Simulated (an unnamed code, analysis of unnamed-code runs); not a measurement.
## ZnF2(100): segregation of V_F

Question: does neutral V_F prefer the (100) surface of ZnF2 or the inside, and by how much? The same defect is put at one site in each of several layers from the top towards the middle of one slab. Model: a cell of 72 host atoms with 1 F taken out.

Calculated with the unnamed code; plane-wave PAW DFT, PBEsol; a slab with vacuum, neutral defects.

## Step 1: Starting point

The cell holds 71 atoms: 24 Zn and 47 F. Its edges and angles: a = 9.399 Å, b = 9.406 Å, c = 22.000 Å, α = 90.0°, β = 90.0°, γ = 90.0°. It derives from ZnF2 (space group P4_2/mnm), repeated 3×2×1. Vacuum lies along c. Nearest the centre at fractional (0.501, 0.428, 0.707): Zn39 at 1.93 Å, Zn16 at 1.94 Å, F47 at 2.48 Å, F33 at 3.04 Å, F9 at 3.04 Å, F10 at 3.13 Å, F57 at 3.13 Å, F35 at 3.55 Å.

As a file:

```xyz
71
Lattice="0.0000 9.3987 0.0000 -9.4059 0.0000 0.0000 0.0000 0.0000 22.0000" Properties=species:S:1:pos:R:3
Zn   -2.2395    1.5702    7.4482
Zn    0.0707    3.1373    9.8269
Zn   -2.2810    1.5719   12.1877
Zn    0.1121    3.1342   14.5648
F    -3.3462    3.1372    8.2903
F    -3.6681    1.5714   10.7094
F    -1.6772    3.1365    6.4605
F    -0.9216    1.5707    8.9540
F    -3.2728    3.1387   13.0609
F    -4.0333    1.5743   15.5557
F    -1.3167    3.1378   11.3051
F    -0.9950    1.5712   13.7235
Zn   -6.9431    1.5722    7.4485
Zn   -4.6318    3.1380    9.8262
Zn   -6.9831    1.5708   12.1864
Zn   -4.5922    3.1401   14.5657
F    -8.0492    3.1375    8.2911
F    -8.3709    1.5710   10.7088
F    -6.3825    3.1387    6.4593
F    -5.6242    1.5716    8.9535
F    -7.9756    3.1369   13.0592
F    -8.7310    1.5669   15.5524
F    -6.0189    3.1378   11.3044
F    -5.6970    1.5713   13.7215
Zn   -2.2395    4.7031    7.4484
Zn    0.0708    6.2702    9.8269
Zn   -2.2807    4.7048   12.1874
Zn    0.1129    6.2671   14.5653
F    -3.3459    6.2701    8.2907
F    -3.6675    4.7044   10.7087
F    -1.6783    6.2693    6.4597
F    -0.9215    4.7037    8.9542
F    -3.2726    6.2713   13.0610
F    -1.3167    6.2711   11.3050
F    -0.9936    4.7042   13.7221
Zn   -6.9431    4.7050    7.4481
Zn   -4.6317    6.2708    9.8264
Zn   -6.9831    4.7037   12.1867
Zn   -4.5915    6.2730   14.5661
F    -8.0492    6.2704    8.2911
F    -8.3709    4.7038   10.7090
F    -6.3830    6.2717    6.4589
F    -5.6241    4.7044    8.9531
F    -7.9753    6.2699   13.0594
F    -8.7330    4.6996   15.5539
F    -6.0189    6.2703   11.3044
F    -5.6981    4.7045   13.7233
Zn   -2.2396    7.8360    7.4480
Zn    0.0707    9.4031    9.8269
Zn   -2.2807    7.8376   12.1878
Zn    0.1125    9.4000   14.5646
F    -3.3458    9.4032    8.2909
F    -3.6679    7.8373   10.7094
F    -1.6794    9.4023    6.4590
F    -0.9217    7.8367    8.9538
F    -3.2725    9.4042   13.0614
F    -4.0321    7.8399   15.5557
F    -1.3164    9.4038   11.3056
F    -0.9947    7.8368   13.7239
Zn   -6.9430    7.8378    7.4483
Zn   -4.6318    9.4036    9.8262
Zn   -6.9830    7.8366   12.1866
Zn   -4.5918    9.4058   14.5663
F    -8.0496    9.4031    8.2907
F    -8.3711    7.8367   10.7089
F    -6.3813    9.4047    6.4604
F    -5.6239    7.8370    8.9531
F    -7.9756    9.4027   13.0589
F    -8.7297    7.8330   15.5521
F    -6.0195    9.4031   11.3036
F    -5.6969    7.8372   13.7221
```

The cell's shortest repeat is 9.4 Å.

## Step 2: The clean slab

The slab is cut stoichiometric, symmetric and without a dipole, at the in-plane lattice of the database's bulk structure, and all its atoms relax. Miller indices refer to pymatgen's conventional standard cell, whose axes can be ordered otherwise than in the space-group symbol.

slab/input.yaml

```yaml
crystal:
  lattice:
    - [0.0, 3.13289, 0.0]
    - [-4.702944, 0.0, 0.0]
    - [0.0, 0.0, 22.0]
  atoms:
    - { symbol: Zn, position: [0.5, 0.5, 0.3396724] }
    - { symbol: Zn, position: [1.0, 0.0, 0.4465575] }
    - { symbol: Zn, position: [0.5, 0.5, 0.5534425] }
    - { symbol: Zn, position: [1.0, 0.0, 0.6603276] }
    - { symbol: F, position: [1.0, 0.6968616, 0.3817555] }
    - { symbol: F, position: [0.5, 0.8031384, 0.4886406] }
    - { symbol: F, position: [1.0, 0.3031384, 0.2975892] }
    - { symbol: F, position: [0.5, 0.1968616, 0.4044743] }
    - { symbol: F, position: [1.0, 0.6968616, 0.5955257] }
    - { symbol: F, position: [0.5, 0.8031384, 0.7024108] }
    - { symbol: F, position: [1.0, 0.3031384, 0.5113594] }
    - { symbol: F, position: [0.5, 0.1968616, 0.6182445] }
basis:
  ecutwfc: 420
  xc_grid: 2
hamiltonian:
  xc: pbesol
  pseudopotentials: { kind: paw, paw: { folder: soft_1 }, xc_functional: pbe }
kpoints:
  mp_grid: { grid: [3, 2, 1] }
scf:
  occupations: { method: fermi_dirac, width: 0.01 }
  max_iter: 80
relax:
  f_tol: 0.01
  max_steps: 100
  random_displacement: { amplitude: 0.03, seed: 1741 }
output:
  forces: true
  eigenvalues: true
```

Run with:

```sh
> dft run input.yaml --threads 32 --pin off --max-ram 84787MiB --backend cuda --events-out ev --progress --plain --runs-dir out --max-vram 78GiB
```

Numbers of over 12 decimals in the logs are rounded to 6 here.

The log of the run:

```text
[...]
Engine: dft, aarch64-unknown-linux-gnu
[...]
Pseudopotential: Zn, paw, valence charge 12, recommended cutoff 420 eV (normal), soft_1/Zn.paw
Pseudopotential: F, paw, valence charge 7, recommended cutoff 420 eV (normal), soft_1/F.paw
Functional definition: PBEsol
[...]
Crystal: 12 atoms, lattice volume = 324.144 Å³
Basis set: ecut = 420 eV, 6333 PW (Γ), exchange–correlation on 48×64×300 points (8 copies of the dense FFT grid, shifted against one another)
Bands: 64, of which v1, the nominal top of the filled ones, is band 52 counted from 1 (51 counted from 0)
[...]
k-points: 4 of 6 (time reversal used)
[...]
Functional: x = pbesol(κ = 0.804, μ = 0.123457), c = pbesol(β = 0.046)
SCF iter   1: F=—  HF=-19536.234544 eV  |F-HF|=—  |Δ(HF+E_count)|=         —  Δρ=7.26e-2  dr2=1.67e1  ethr=3.10e-3  ⟨swp⟩=7.8  Hψ=1137  notcnv=0  defer=1
[...]
SCF iter   2: F=—  HF=-19531.218437 eV  |F-HF|=—  |Δ(HF+E_count)|=   2.85e-2  Δρ=3.47e-3  dr2=2.82e-2  ethr=1.03e-4  ⟨swp⟩=2.2  Hψ=308  notcnv=0  defer=32
[...]
SCF iter   6: F=-19531.210300 eV  HF=-19531.210300 eV  |F-HF|=2.78e-7  |Δ(HF+E_count)|=   5.89e-6  Δρ=3.34e-5  dr2=2.40e-6  ethr=3.46e-8  ⟨swp⟩=14.2  Hψ=1307  notcnv=0
SCF 2 converged in 6 iterations: F = -19531.210300 eV  dr2 = 2.40e-6
[...]
SCF 6 converged in 2 iterations: F = -19531.387812 eV  dr2 = 2.40e-8
relax step   6: F+E_penalty+E_count = -19531.38781198 eV  Δ(F+E_penalty+E_count) = -4.199e-8 eV  max|allowed force component| = 6.815e-3 eV/Å  Δτ_max = 0.0000 Å  (2 SCF iters, accepted)
SCF converged after 2 iterations
[...]
--- Forces (eV/Å), atoms counted from 1 ---
[...]
--- Band table (eV) ---
[...]
--- Relaxed structure (6 steps of the walk, 6 accepted, 0 SCFs on fresh bases) ---
[...]
```

Elapsed: 2.3 s, on 1 × NVIDIA GB200 with 32 threads of Arm Neoverse V2, shared host; peak memory 1.2 GiB; 8.9 s of CPU time.

Step by step:

```
step  energy less that of the first step (eV)  largest force component (eV/Å)
   1                                   0.0000                          1.3691
   2                                  -0.2787                          0.9355
   3                                  -0.4373                          0.4182
   4                                  -0.4543                          0.1069
   5                                  -0.4562                          0.0068
   6                                  -0.4562                          0.0068
```

The atoms that moved most (Å, from the sites as typed, ahead of the random displacement, the mean shift of all atoms taken out):

```
atom      dx      dy      dz  length
 F10  -0.255  -0.003   0.102   0.275
  F7  -0.255  -0.003  -0.102   0.274
 F12  -0.058   0.001   0.109   0.123
  F5  -0.057   0.002  -0.108   0.122
 Zn1   0.117  -0.002  -0.035   0.122
 Zn4   0.116  -0.002   0.035   0.121
  F6   0.106   0.001  -0.040   0.113
 F11   0.106   0.001   0.040   0.113
```

Final coordinates:

```
Zn F
1.0
     0.00000    3.13289    0.00000
    -4.70294    0.00000    0.00000
     0.00000    0.00000   22.00000
Zn F
4 8
Direct
  0.50091 0.47609 0.33840
  0.00184 0.98493 0.44665
  0.50182 0.48502 0.55398
  0.00085 0.97625 0.66221
  0.00197 0.70982 0.37715
  0.50192 0.78146 0.48714
  0.00065 0.35821 0.29327
  0.50177 0.19445 0.40658
  0.00178 0.69466 0.59402
  0.50062 0.85834 0.70734
  0.00183 0.28147 0.51349
  0.50189 0.21004 0.62349
```

With the common shift taken out, atoms move by up to 0.27 Å from the bulk-cut sites, and by up to 0.11 Å along the normal.

On a dense mesh the slab's energy differs by 3 meV an atom, so the sampling is kept; the layers are compared at one sampling, where most of this error should cancel, which was not tested.

## Step 3: Does the supercell reconstruct?

The clean supercell is relaxed from displaced atoms, since a reconstruction that only the larger cell allows would otherwise be counted to the defect.

pristine.relax/input.yaml

```yaml
crystal:
  lattice:
    - [0.0, 9.39867, 0.0]
    - [-9.405888, 0.0, 0.0]
    - [0.0, 0.0, 22.0]
  atoms:
    - { symbol: Zn, position: [0.16697149, 0.2380452, 0.33840422] }
    - { symbol: Zn, position: [0.3339457, -0.00753262, 0.44664929] }
    - { symbol: Zn, position: [0.16727448, 0.24251034, 0.55397793] }
    - { symbol: Zn, position: [0.33361501, -0.01187271, 0.66221252] }
[... 62 atom lines left out ...]
    - { symbol: F, position: [1.00021656, 0.67910317, 0.29327387] }
    - { symbol: F, position: [0.83392169, 0.59722322, 0.40658264] }
    - { symbol: F, position: [1.00059411, 0.84733131, 0.59402295] }
    - { symbol: F, position: [0.83353886, 0.92917024, 0.70733917] }
    - { symbol: F, position: [1.00061054, 0.64073445, 0.51348592] }
    - { symbol: F, position: [0.83396456, 0.6050221, 0.62349045] }
basis:
  ecutwfc: 420
  xc_grid: 2
hamiltonian:
  xc: pbesol
  pseudopotentials: { kind: paw, paw: { folder: soft_1 }, xc_functional: pbe }
kpoints:
  mp_grid: { grid: [1, 1, 1] }
scf:
  occupations: { method: fermi_dirac, width: 0.01 }
  max_iter: 80
output:
  forces: true
relax:
  f_tol: 0.015
  max_steps: 80
  random_displacement: { amplitude: 0.05, seed: 1750 }
```

The log of the run:

```text
[...]
Crystal: 72 atoms, lattice volume = 1944.862 Å³
Basis set: ecut = 420 eV, 37993 PW (Γ), exchange–correlation on 128×128×300 points (8 copies of the dense FFT grid, shifted against one another)
Bands: 384, of which v1, the nominal top of the filled ones, is band 312 counted from 1 (311 counted from 0)
[...]
k-points: 1
[...]
relax step   1: F+E_penalty+E_count = -117187.62369875 eV  Δ(F+E_penalty+E_count) = +0.000e0 eV  max|allowed force component| = 1.154e0 eV/Å  Δτ_max = 0.0000 Å  (10 SCF iters, dr2 threshold 5.63e-6 eV [...]
[...]
SCF iter   2: F=—  HF=-117188.028123 eV  |F-HF|=—  |Δ(HF+E_count)|=   2.81e-2  Δρ=1.29e-3  dr2=2.63e-2  ethr=1.69e-5  ⟨swp⟩=3.0  Hψ=437  notcnv=0  defer=67
[...]
SCF iter   6: F=-117188.021123 eV  HF=-117188.021121 eV  |F-HF|=1.58e-6  |Δ(HF+E_count)|=   2.13e-5  Δρ=1.68e-5  dr2=3.08e-6  ethr=1.33e-8  ⟨swp⟩=4.0  Hψ=1269  notcnv=0
SCF 2 converged in 6 iterations: F = -117188.021123 eV  dr2 = 3.08e-6
[...]
SCF 5 converged in 7 iterations: F = -117188.327836 eV  dr2 = 1.40e-8
relax step   5: F+E_penalty+E_count = -117188.32783597 eV  Δ(F+E_penalty+E_count) = -1.373e-3 eV  max|allowed force component| = 4.940e-3 eV/Å  Δτ_max = 0.0200 Å  (7 SCF iters, accepted)
SCF converged after 7 iterations
[...]
```

The job ended after 3.1 s (1 × NVIDIA GB200 with 32 threads; peak memory 1.3 GiB).

Atoms end at most 0.01 Å from the small cell's positions, so the small cell's structure is at least a local minimum.

## Step 4: The defect, layer by layer

Each layer's defect is relaxed from random displacements. Layer 1 is shown in full.

layer1_M1.relax/input.yaml

```yaml
crystal:
  lattice:
    - [0.0, 9.39867, 0.0]
    - [-9.405888, 0.0, 0.0]
    - [0.0, 0.0, 22.0]
  atoms:
    - { symbol: Zn, position: [0.16706228, 0.23809514, 0.33855457] }
    - { symbol: Zn, position: [0.33380265, -0.00751548, 0.44667878] }
    - { symbol: Zn, position: [0.16724568, 0.24251122, 0.55398569] }
    - { symbol: Zn, position: [0.33347539, -0.01192111, 0.66203692] }
    - { symbol: F, position: [0.33379174, 0.35575716, 0.37683364] }
    - { symbol: F, position: [0.1671971, 0.38997671, 0.48679123] }
    - { symbol: F, position: [0.33371578, 0.17831736, 0.29365884] }
    - { symbol: F, position: [0.1671207, 0.0979806, 0.40699805] }
    - { symbol: F, position: [0.33394666, 0.34795351, 0.59367951] }
    - { symbol: F, position: [0.16750425, 0.42880483, 0.70707618] }
    - { symbol: F, position: [0.33385882, 0.13998256, 0.51386672] }
    - { symbol: F, position: [0.16717026, 0.10578077, 0.62379377] }
    - { symbol: Zn, position: [0.16727668, 0.73816766, 0.33856723] }
    - { symbol: Zn, position: [0.33387403, 0.49243806, 0.44664771] }
    - { symbol: Zn, position: [0.1671298, 0.74241485, 0.55392569] }
    - { symbol: Zn, position: [0.33410148, 0.48822152, 0.66207886] }
    - { symbol: F, position: [0.33382539, 0.85576416, 0.3768666] }
    - { symbol: F, position: [0.16714957, 0.8899646, 0.48676431] }
    - { symbol: F, position: [0.33395102, 0.67856697, 0.29360321] }
    - { symbol: F, position: [0.16721054, 0.59794727, 0.4069791] }
    - { symbol: F, position: [0.33376188, 0.84793676, 0.59360142] }
    - { symbol: F, position: [0.16671325, 0.9282509, 0.70692888] }
    - { symbol: F, position: [0.33385389, 0.63990824, 0.51383608] }
    - { symbol: F, position: [0.16718772, 0.60567946, 0.62370349] }
    - { symbol: Zn, position: [0.50039864, 0.23809055, 0.33856381] }
    - { symbol: Zn, position: [0.66714102, -0.00752305, 0.44667578] }
    - { symbol: Zn, position: [0.50057718, 0.24247887, 0.55397252] }
    - { symbol: Zn, position: [0.66680771, -0.01200025, 0.66205745] }
    - { symbol: F, position: [0.66713141, 0.35571894, 0.37685002] }
    - { symbol: F, position: [0.50053363, 0.38991852, 0.48676133] }
    - { symbol: F, position: [0.66703969, 0.17843115, 0.29362254] }
    - { symbol: F, position: [0.50046259, 0.09797175, 0.40700767] }
    - { symbol: F, position: [0.66725872, 0.34793099, 0.59368008] }
    - { symbol: F, position: [0.66722837, 0.13998582, 0.51386157] }
    - { symbol: F, position: [0.50051356, 0.10563584, 0.62373351] }
    - { symbol: Zn, position: [0.50059776, 0.73816388, 0.33854789] }
    - { symbol: Zn, position: [0.6672045, 0.49242751, 0.44665363] }
    - { symbol: Zn, position: [0.50046169, 0.7424206, 0.55394214] }
    - { symbol: Zn, position: [0.6674363, 0.48815145, 0.66209731] }
    - { symbol: F, position: [0.66715532, 0.8557591, 0.37686874] }
    - { symbol: F, position: [0.50047868, 0.88995854, 0.48677141] }
    - { symbol: F, position: [0.66729773, 0.67861362, 0.29358849] }
    - { symbol: F, position: [0.5005377, 0.59793708, 0.40695854] }
    - { symbol: F, position: [0.66710993, 0.84790407, 0.59360773] }
    - { symbol: F, position: [0.50003172, 0.92846196, 0.70699682] }
    - { symbol: F, position: [0.66714711, 0.63990955, 0.51383778] }
    - { symbol: F, position: [0.50054752, 0.60579773, 0.62378735] }
    - { symbol: Zn, position: [0.83373165, 0.23810518, 0.33854319] }
    - { symbol: Zn, position: [1.0004666, -0.00751333, 0.44667609] }
    - { symbol: Zn, position: [0.83390833, 0.2424755, 0.55398958] }
    - { symbol: Zn, position: [1.00014335, -0.01195927, 0.66202804] }
    - { symbol: F, position: [1.00047984, 0.35571549, 0.37686126] }
    - { symbol: F, position: [0.83387294, 0.38995943, 0.48678945] }
    - { symbol: F, position: [1.00038096, 0.17854881, 0.29359266] }
    - { symbol: F, position: [0.83381022, 0.09799016, 0.40699137] }
    - { symbol: F, position: [1.00058889, 0.34792233, 0.59370159] }
    - { symbol: F, position: [0.8341507, 0.42867912, 0.70707577] }
    - { symbol: F, position: [1.00054545, 0.13994997, 0.51389062] }
    - { symbol: F, position: [0.83382396, 0.1057543, 0.62381369] }
    - { symbol: Zn, position: [0.83392681, 0.73815674, 0.33855843] }
    - { symbol: Zn, position: [1.00052857, 0.49243866, 0.4466454] }
    - { symbol: Zn, position: [0.83380053, 0.74240802, 0.55393676] }
    - { symbol: Zn, position: [1.00075523, 0.48818536, 0.66210246] }
    - { symbol: F, position: [1.00047619, 0.85580905, 0.37684831] }
    - { symbol: F, position: [0.83380758, 0.88997999, 0.48676867] }
    - { symbol: F, position: [1.00064006, 0.6784343, 0.29365553] }
    - { symbol: F, position: [0.83384003, 0.59791255, 0.40695979] }
    - { symbol: F, position: [1.00042689, 0.84793398, 0.59358469] }
    - { symbol: F, position: [0.83341111, 0.92811306, 0.7069154] }
    - { symbol: F, position: [1.00047621, 0.6399689, 0.51380116] }
    - { symbol: F, position: [0.83386524, 0.60567024, 0.62373302] }
basis:
  ecutwfc: 420
  xc_grid: 2
hamiltonian:
  xc: pbesol
  pseudopotentials: { kind: paw, paw: { folder: soft_1 }, xc_functional: pbe }
kpoints:
  mp_grid: { grid: [1, 1, 1] }
magnetization:
  spin_polarized: true
  initial_magnetization: 1
  spin_locking: { lock_magnetization: hard }
scf:
  occupations: { method: fermi_dirac, width: 0.01 }
  max_iter: 100
output:
  forces: true
relax:
  f_tol: 0.03
  max_steps: 90
  random_displacement: { amplitude: 0.05, seed: 1742 }
```

The log of the run:

```text
[... repeated set-up lines and file paths are left out, and long positions are rounded to six places ...]
[...]
Crystal: 71 atoms, lattice volume = 1944.862 Å³
Basis set: ecut = 420 eV, 37993 PW (Γ), exchange–correlation on 128×128×300 points (8 copies of the dense FFT grid, shifted against one another)
Bands: 380, of which v1, the nominal top of the filled ones, is band 309 counted from 1 (308 counted from 0)
[...]
k-points: 1
[...]
SCF 1 converged in 9 iterations: F = -116385.361967 eV  dr2 = 5.65e-6
[...]
relax step   1: F+E_penalty+E_count = -116385.36196699 eV  Δ(F+E_penalty+E_count) = +0.000e0 eV  max|allowed force component| = 8.702e-1 eV/Å  Δτ_max = 0.0000 Å  (9 SCF iters, dr2 threshold 2.25e-5 eV [...]
[...]
relax step   9: F+E_penalty+E_count = -116386.26300810 eV  Δ(F+E_penalty+E_count) = -1.806e-6 eV  max|allowed force component| = 2.985e-2 eV/Å  Δτ_max = 0.0000 Å  (4 SCF iters, accepted)
[...]
relax step  10: F+E_penalty+E_count = -116386.26397708 eV  Δ(F+E_penalty+E_count) = -9.690e-4 eV  max|allowed force component| = 1.518e-2 eV/Å  Δτ_max = 0.0323 Å  (7 SCF iters, accepted)
[...]
```

Wall time 7.2 s (1 × NVIDIA GB200 with 32 threads); peak memory 1.4 GiB; 31 s of CPU time.

Relaxation path:

```
step  energy less that of the first step (eV)  largest force component (eV/Å)
   1                                   0.0000                          0.8702
   2                                  -0.3808                          0.5886
   3                                  -0.7680                          0.1888
   4                                  -0.8241                          0.4812
   5                                  -0.8792                          0.0678
   6                                  -0.8888                          0.0831
   7                                  -0.8989                          0.0819
   8                                  -0.9010                          0.0298
   9                                  -0.9010                          0.0299
  10                                  -0.9020                          0.0152
```

The atoms that moved most (Å, from the sites as typed, ahead of the random displacement, the mean shift of all atoms taken out):

```
atom      dx      dy      dz  length
 F47   0.335   0.000   0.858   0.922
Zn16  -0.070  -0.195  -0.152   0.257
Zn39  -0.069   0.192  -0.153   0.255
Zn38  -0.122   0.001  -0.141   0.187
 F23   0.073   0.042   0.142   0.165
 F46   0.073  -0.041   0.142   0.165
 Zn2  -0.061  -0.013  -0.125   0.140
Zn26  -0.061   0.013  -0.125   0.139
```

The atoms nearest to the centre after the run:

```
atom  distance (Å)
 F47         1.653
Zn16         2.190
Zn39         2.193
  F9         3.011
 F33         3.013
 F10         3.105
 F57         3.109
 F35         3.581
```

All relaxations:

```
layer  depth (Å)  moment (μB)    outcome  structures computed  largest displacement from the input (Å)   time
    1       0.00            1  converged                   10                                     0.92  7.2 s
    2       1.83            1  converged                   11                                     1.54  8.5 s
    3       4.25            1  converged                    5                                     0.24  4.7 s
```

The relaxation ends 13 meV an atom lower than the displaced start, with a largest force component of 0.015 eV/Å.

(Part 1 of 2 ends here.)

[Logs are printed without paths, hosts, clocks, repeated set-up lines and the standing remarks that a program may print on its own settings, such as how far it seeks lower states.]

[Hosts, paths, dates, database ids (printed as entryN), source tags and the programs' standing remarks are cut or masked in the printed files.]

[Maps of the electrostatic potential energy from the unnamed code leave out the sawtooth potential of an applied field or a dipole correction, so their vacuum need not be flat.]
